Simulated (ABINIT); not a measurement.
**Beyond one shot: BeTe (F-43m)**

Aim: iterate the self-energy on BeTe (F-43m) and follow the gap from cycle to cycle.

Program: ABINIT 10.8.3. Level of theory: LDA and many-body steps on it, plane waves. Results are calculated unless marked as measured.

This is a report of a sequence of runs, with most program output left out.

The database entry behind the starting cell differs from later determinations by our own check (an axis about 1.5 % short against later determinations), so it need not match the best structure at ambient conditions.

## 1. The structure

Symmetry: F-43m, No. 216, cubic system. The conventional cell has a = 5.540 Å, b = 5.540 Å, c = 5.540 Å, α = 90.00°, β = 90.00°, γ = 90.00°. Nearest to Be lie 4 Te at 2.40 Å. Nearest to Te lie 4 Be at 2.40 Å. Farther neighbours and most contacts between anions are not listed.

The cell and positions come from the Crystallography Open Database and are kept as given unless a step says otherwise. Spin-orbit coupling is left out unless a step names it.

## 2. Empty states on the mesh, 4×4×4 mesh, 31 bands

This step: ABINIT 10.8.3; DFT, LDA, plane waves, norm-conserving pseudopotentials.

The sums over transitions need many empty states on a uniform mesh; this step solves for them.

Contents of run.abi:

```
acell 3*1.0 Angstrom
rprim 
  0.000000000000 2.770000000000 2.770000000000
  2.770000000000 0.000000000000 2.770000000000
  2.770000000000 2.770000000000 -0.000000000000
ntypat 2
znucl 4 52
natom 2
typat 1 2
xred 
  0.000000000000 0.000000000000 0.000000000000
  0.250000000000 0.250000000000 0.250000000000
pp_dirpath "pseudos"
pseudos "Be.upf, Te.upf"
ecut 38
ngkpt 4 4 4
nshiftk 1
shiftk 0 0 0
kptopt 1
chksymbreak 0
iscf -2
irdden 1
istwfk *1
nband 31
nbdbuf 4
tolwfr 1e-09
nstep 60
prtvol 0
indata_prefix "in"
outdata_prefix "out"
tmpdata_prefix "tmp"
```

On the command line:

```console
$ OMP_NUM_THREADS=1 mpirun -n 4 abinit run.abi > log
```

Run time: 5.9 s. Hardware: 4 MPI ranks of Arm Neoverse V1, shared host; peak memory 0.27 GiB.

This step gave:

- gap: 1.775 eV
- k of the valence top: 0, 0, 0
- k of the conduction bottom: 0.5, 0.5, 0
- least direct gap: 3.600 eV
- k points computed: 8
- lowest point of the top converged band, above the valence top: 21.82 eV

On this mesh the gap is 1.775 eV.

The density comes from a self-consistent run that is not shown.

## 3. Screening, 4×4×4 mesh, 27 bands, screening to 87.1 eV

The RPA dielectric matrix is built and inverted for each q.

This step: RPA screening on LDA, plane waves, norm-conserving pseudopotentials.

Changes to run.abi since step 2:

```diff
@@ -20,10 +20,11 @@
 chksymbreak 0
-iscf -2
-irdden 1
 istwfk *1
-nband 31
-nbdbuf 4
-tolwfr 1e-09
-nstep 60
-prtvol 0
+occopt 1
+irdwfk 1
+optdriver 3
+nband 27
+ecuteps 3.2
+inclvkb 2
+awtr 1
+symchi 1
 indata_prefix "in"
```

Run time: 5 s. Hardware: 4 MPI ranks; peak memory 0.46 GiB.

Numbers from this step:

| Item | Value |
| --- | --- |
| ε∞ with local fields, on this mesh, along the program's q direction | 9.280 |
| the same without local fields | 10.56 |
| plasma frequency | 25.47 eV |
| plane waves in the screening matrix | 65 |

Local fields lower ε∞ by 12 %. On a Γ-centred mesh this coarse the value itself is usually too large, while a short band sum pulls it down.

## 4. G0W0

The self-energy is evaluated for the states that the input lists, and the levels follow from it, in one-shot runs by the linearised quasiparticle equation.

This step: G0W0 on LDA, plane waves, norm-conserving pseudopotentials.

Changes to run.abi since step 3:

```diff
@@ -23,8 +23,17 @@
 irdwfk 1
-optdriver 3
+optdriver 4
 nband 27
+gwcalctyp 0
+ecutsigx 38
+symsigma 1
+nkptgw 2
+kptgw 
+  0.0000000000 0.0000000000 0.0000000000
+  0.5000000000 0.5000000000 0.0000000000
+bdgw 
+  8 13
+  9 12
 ecuteps 3.2
-inclvkb 2
-awtr 1
-symchi 1
+irdscr 1
+ppmodel 1
 indata_prefix "in"
```

Elapsed: 3 s, on 4 MPI ranks; peak memory 0.16 GiB.

This step gave:

```
G0W0 gap on the points computed              : 3.011 eV
starting gap on the mesh                     : 1.775 eV
k of the valence top                         : 0, 0, 0
k of the conduction bottom                   : 0.5, 0.5, 0
Z at the valence top                         : 0.811
Z at the conduction bottom                   : 0.82
least direct G0W0 gap on the computed points : 5.196 eV
```

The gap on the mesh goes from 1.77 eV to 3.01 eV, a correction of +1.24 eV.

## 5. QSGW, cycle 1

This step: QSGW on LDA, plane waves, norm-conserving pseudopotentials.

Changes to run.abi since step 4:

```diff
@@ -25,12 +25,24 @@
 nband 27
-gwcalctyp 0
+gwcalctyp 28
 ecutsigx 38
-symsigma 1
-nkptgw 2
+symsigma 0
+nkptgw 8
 kptgw 
   0.0000000000 0.0000000000 0.0000000000
+  0.2500000000 0.0000000000 0.0000000000
+  0.5000000000 0.0000000000 0.0000000000
+  0.2500000000 0.2500000000 0.0000000000
+  0.5000000000 0.2500000000 0.0000000000
+  -0.2500000000 0.2500000000 0.0000000000
   0.5000000000 0.5000000000 0.0000000000
+  -0.2500000000 0.5000000000 0.2500000000
 bdgw 
-  8 13
-  9 12
+  1 20
+  1 20
+  1 20
+  1 20
+  1 20
+  1 20
+  1 20
+  1 20
 ecuteps 3.2
@@ -38,2 +50,3 @@
 ppmodel 1
+rhoqpmix 0.3
 indata_prefix "in"
```

Wall time 63 s (4 MPI ranks); peak memory 1.4 GiB.

Numbers from this step:

| Property | Result |
| --- | --- |
| quasiparticle gap on the mesh | 3.323 eV |
| gap of the density functional on the mesh | 1.775 eV |
| k of the valence top | 0, 0, 0 |
| k of the conduction bottom | 0.5, 0.5, 0 |
| Z at the valence top | 1 |
| Z at the conduction bottom | 1 |
| least direct quasiparticle gap on the computed points | 5.643 eV |

Against G0W0 in ABINIT (4×4×4 mesh, 27 bands, screening to 87.1 eV, Godby-Needs plasmon pole), the gap moves by +0.312 eV.

## 6. Screening, 4×4×4 mesh, 27 bands, screening to 87.1 eV

This step: RPA screening on LDA, plane waves, norm-conserving pseudopotentials.

Contents of run.abi:

```
acell 3*1.0 Angstrom
rprim 
  0.000000000000 2.770000000000 2.770000000000
  2.770000000000 0.000000000000 2.770000000000
  2.770000000000 2.770000000000 -0.000000000000
ntypat 2
znucl 4 52
natom 2
typat 1 2
xred 
  0.000000000000 0.000000000000 0.000000000000
  0.250000000000 0.250000000000 0.250000000000
pp_dirpath "pseudos"
pseudos "Be.upf, Te.upf"
ecut 38
ngkpt 4 4 4
nshiftk 1
shiftk 0 0 0
kptopt 1
chksymbreak 0
istwfk *1
occopt 1
irdwfk 1
optdriver 3
nband 27
ecuteps 3.2
inclvkb 2
awtr 1
symchi 1
gwcalctyp 28
mbpt_sciss 1.839 eV
nqptdm 1
qptdm 
  0 0 0
indata_prefix "in"
outdata_prefix "out"
tmpdata_prefix "tmp"
```

The job ended after 2.6 s (4 MPI ranks; peak memory 0.12 GiB; 10 s of CPU time).

This step gave:

| Quantity | Value |
| --- | --- |
| ε∞ with local fields, on this mesh, along the program's q direction | 7.184 |
| the same without local fields | 7.981 |
| plasma frequency | 25.47 eV |
| plane waves in the screening matrix | 65 |

This screening uses the functional's bands under a rigid shift, the mean opening of the cycle before.

## 7. Screening, 4×4×4 mesh, 27 bands, screening to 87.1 eV

This step: RPA screening on LDA from quasiparticle energies and orbitals, plane waves, norm-conserving pseudopotentials.

Changes to run.abi since step 6:

```diff
@@ -29,7 +29,13 @@
 symchi 1
+irdqps 1
 gwcalctyp 28
-mbpt_sciss 1.839 eV
-nqptdm 1
+nqptdm 7
 qptdm 
-  0 0 0
+  0.2500000000 0.0000000000 0.0000000000
+  0.5000000000 0.0000000000 0.0000000000
+  0.2500000000 0.2500000000 0.0000000000
+  0.5000000000 0.2500000000 0.0000000000
+  -0.2500000000 0.2500000000 0.0000000000
+  0.5000000000 0.5000000000 0.0000000000
+  -0.2500000000 0.5000000000 0.2500000000
 indata_prefix "in"
```

Contents of mrgscr.stdin:

```
2
merged
q0_SCR
out_SCR
1
```

On the command line:

```console
$ OMP_NUM_THREADS=1 mpirun -n 4 abinit run.abi > log; mrgscr < mrgscr.stdin
```

The job ended after 4.5 s (4 MPI ranks; peak memory 0.43 GiB).

This step gave:

```
plasma frequency                    : 25.47 eV
plane waves in the screening matrix : 65
```

This screening reads the quasiparticle levels of the cycle before.

## 8. QSGW, cycle 2

The corrected levels of the last cycle go back in.

This step: QSGW on LDA, plane waves, norm-conserving pseudopotentials.

Changes to run.abi since step 7:

```diff
@@ -23,12 +23,10 @@
 irdwfk 1
-optdriver 3
+optdriver 4
 nband 27
-ecuteps 3.2
-inclvkb 2
-awtr 1
-symchi 1
-irdqps 1
 gwcalctyp 28
-nqptdm 7
-qptdm 
+ecutsigx 38
+symsigma 0
+nkptgw 8
+kptgw 
+  0.0000000000 0.0000000000 0.0000000000
   0.2500000000 0.0000000000 0.0000000000
@@ -40,2 +38,16 @@
   -0.2500000000 0.5000000000 0.2500000000
+bdgw 
+  1 20
+  1 20
+  1 20
+  1 20
+  1 20
+  1 20
+  1 20
+  1 20
+ecuteps 3.2
+irdscr 1
+ppmodel 1
+irdqps 1
+rhoqpmix 0.3
 indata_prefix "in"
```

On the command line:

```console
$ OMP_NUM_THREADS=1 mpirun -n 4 abinit run.abi > log
```

It took 62 s on 4 MPI ranks; peak memory 1.4 GiB.

Numbers from this step:

```yaml
quasiparticle_gap_on_the_mesh: 3.692 eV
gap_of_the_density_functional_on_the_mesh: 1.775 eV
k_of_the_valence_top: 0, 0, 0
k_of_the_conduction_bottom: 0.5, 0.5, 0
least_direct_quasiparticle_gap_on_the_computed_points: 6.025 eV
```

Against the cycle before, the gap moves by +0.369 eV.

## 9. Screening, 4×4×4 mesh, 27 bands, screening to 87.1 eV

This step: RPA screening on LDA, plane waves, norm-conserving pseudopotentials.

Contents of run.abi:

```
acell 3*1.0 Angstrom
rprim 
  0.000000000000 2.770000000000 2.770000000000
  2.770000000000 0.000000000000 2.770000000000
  2.770000000000 2.770000000000 -0.000000000000
ntypat 2
znucl 4 52
natom 2
typat 1 2
xred 
  0.000000000000 0.000000000000 0.000000000000
  0.250000000000 0.250000000000 0.250000000000
pp_dirpath "pseudos"
pseudos "Be.upf, Te.upf"
ecut 38
ngkpt 4 4 4
nshiftk 1
shiftk 0 0 0
kptopt 1
chksymbreak 0
istwfk *1
occopt 1
irdwfk 1
optdriver 3
nband 27
ecuteps 3.2
inclvkb 2
awtr 1
symchi 1
gwcalctyp 28
mbpt_sciss 2.210 eV
nqptdm 1
qptdm 
  0 0 0
indata_prefix "in"
outdata_prefix "out"
tmpdata_prefix "tmp"
```

The job ended after 2.6 s (4 MPI ranks; peak memory 0.12 GiB).

Numbers from this step:

| Quantity | Value |
| --- | --- |
| ε∞ with local fields, on this mesh, along the program's q direction | 6.889 |
| the same without local fields | 7.625 |
| plasma frequency | 25.47 eV |
| plane waves in the screening matrix | 65 |

This screening uses the functional's bands under a rigid shift, the mean opening of the cycle before.

## 10. Screening, 4×4×4 mesh, 27 bands, screening to 87.1 eV

This step: RPA screening on LDA from quasiparticle energies and orbitals, plane waves, norm-conserving pseudopotentials.

Changes to run.abi since step 9:

```diff
@@ -29,7 +29,13 @@
 symchi 1
+irdqps 1
 gwcalctyp 28
-mbpt_sciss 2.210 eV
-nqptdm 1
+nqptdm 7
 qptdm 
-  0 0 0
+  0.2500000000 0.0000000000 0.0000000000
+  0.5000000000 0.0000000000 0.0000000000
+  0.2500000000 0.2500000000 0.0000000000
+  0.5000000000 0.2500000000 0.0000000000
+  -0.2500000000 0.2500000000 0.0000000000
+  0.5000000000 0.5000000000 0.0000000000
+  -0.2500000000 0.5000000000 0.2500000000
 indata_prefix "in"
```

mrgscr.stdin is that of step 7.

On the command line:

```console
$ OMP_NUM_THREADS=1 mpirun -n 4 abinit run.abi > log; mrgscr < mrgscr.stdin
```

Wall time 4.6 s (4 MPI ranks); peak memory 0.43 GiB.

This step gave:

```
plasma frequency                    : 25.47 eV
plane waves in the screening matrix : 65
```

This screening reads the quasiparticle levels of the cycle before.

## 11. QSGW, cycle 3

This step: QSGW on LDA, plane waves, norm-conserving pseudopotentials.

Changes to run.abi since step 10:

```diff
@@ -23,12 +23,10 @@
 irdwfk 1
-optdriver 3
+optdriver 4
 nband 27
-ecuteps 3.2
-inclvkb 2
-awtr 1
-symchi 1
-irdqps 1
 gwcalctyp 28
-nqptdm 7
-qptdm 
+ecutsigx 38
+symsigma 0
+nkptgw 8
+kptgw 
+  0.0000000000 0.0000000000 0.0000000000
   0.2500000000 0.0000000000 0.0000000000
@@ -40,2 +38,16 @@
   -0.2500000000 0.5000000000 0.2500000000
+bdgw 
+  1 20
+  1 20
+  1 20
+  1 20
+  1 20
+  1 20
+  1 20
+  1 20
+ecuteps 3.2
+irdscr 1
+ppmodel 1
+irdqps 1
+rhoqpmix 0.3
 indata_prefix "in"
```

On the command line:

```console
$ OMP_NUM_THREADS=1 mpirun -n 4 abinit run.abi > log
```

Wall time 62 s (4 MPI ranks); peak memory 1.4 GiB; 4.1 min of CPU time.

Numbers from this step:

| Quantity | Value |
| --- | --- |
| quasiparticle gap on the mesh | 3.81 eV |
| gap of the density functional on the mesh | 1.775 eV |
| k of the valence top | 0, 0, 0 |
| k of the conduction bottom | 0.5, 0.5, 0 |
| least direct quasiparticle gap on the computed points | 6.116 eV |

Against the cycle before, the gap moves by +0.118 eV.

## 12. Screening, 4×4×4 mesh, 27 bands, screening to 87.1 eV

This step: RPA screening on LDA, plane waves, norm-conserving pseudopotentials.

Contents of run.abi:

```
acell 3*1.0 Angstrom
rprim 
  0.000000000000 2.770000000000 2.770000000000
  2.770000000000 0.000000000000 2.770000000000
  2.770000000000 2.770000000000 -0.000000000000
ntypat 2
znucl 4 52
natom 2
typat 1 2
xred 
  0.000000000000 0.000000000000 0.000000000000
  0.250000000000 0.250000000000 0.250000000000
pp_dirpath "pseudos"
pseudos "Be.upf, Te.upf"
ecut 38
ngkpt 4 4 4
nshiftk 1
shiftk 0 0 0
kptopt 1
chksymbreak 0
istwfk *1
occopt 1
irdwfk 1
optdriver 3
nband 27
ecuteps 3.2
inclvkb 2
awtr 1
symchi 1
gwcalctyp 28
mbpt_sciss 2.316 eV
nqptdm 1
qptdm 
  0 0 0
indata_prefix "in"
outdata_prefix "out"
tmpdata_prefix "tmp"
```

It took 2.6 s on 4 MPI ranks; peak memory 0.12 GiB; 10 s of CPU time.

This step gave:

| Item | Value |
| --- | --- |
| ε∞ with local fields, on this mesh, along the program's q direction | 6.810 |
| the same without local fields | 7.530 |
| plasma frequency | 25.47 eV |
| plane waves in the screening matrix | 65 |

This screening uses the functional's bands under a rigid shift, the mean opening of the cycle before.

## 13. Screening, 4×4×4 mesh, 27 bands, screening to 87.1 eV

This step: RPA screening on LDA from quasiparticle energies and orbitals, plane waves, norm-conserving pseudopotentials.

Changes to run.abi since step 12:

```diff
@@ -29,7 +29,13 @@
 symchi 1
+irdqps 1
 gwcalctyp 28
-mbpt_sciss 2.316 eV
-nqptdm 1
+nqptdm 7
 qptdm 
-  0 0 0
+  0.2500000000 0.0000000000 0.0000000000
+  0.5000000000 0.0000000000 0.0000000000
+  0.2500000000 0.2500000000 0.0000000000
+  0.5000000000 0.2500000000 0.0000000000
+  -0.2500000000 0.2500000000 0.0000000000
+  0.5000000000 0.5000000000 0.0000000000
+  -0.2500000000 0.5000000000 0.2500000000
 indata_prefix "in"
```

mrgscr.stdin is that of step 10.

On the command line:

```console
$ OMP_NUM_THREADS=1 mpirun -n 4 abinit run.abi > log; mrgscr < mrgscr.stdin
```

Run time: 4.6 s. Hardware: 4 MPI ranks; peak memory 0.43 GiB; 18 s of CPU time.

This step gave:

| Property | Result |
| --- | --- |
| plasma frequency | 25.47 eV |
| plane waves in the screening matrix | 65 |

This screening reads the quasiparticle levels of the cycle before.

(Part 1 of 2 ends here.)

[Paths, hosts, dates, memory and timing lines, banners, echoed tables and standing remarks are left out of the program output.]

[Logs are printed without paths, hosts, clocks, repeated set-up lines and the standing remarks that a program may print on its own settings, such as how far it seeks lower states.]

[Runs of the session that timed out or met a known fault of the program may be left out.]

[Hosts, paths, dates, database ids (printed as entryN), source tags and the programs' standing remarks are cut or masked in the printed files.]

[G0W0 gaps are taken among the corrected bands and points alone; a level outside them can change the order at an edge.]

[Where the unnamed code stands beside ABINIT at settings called matched, ABINIT's density can come from a denser mesh and the files from another edition; pairs whose starting gaps differed by over 0.03 eV were left out, so agreement reads better than it is.]
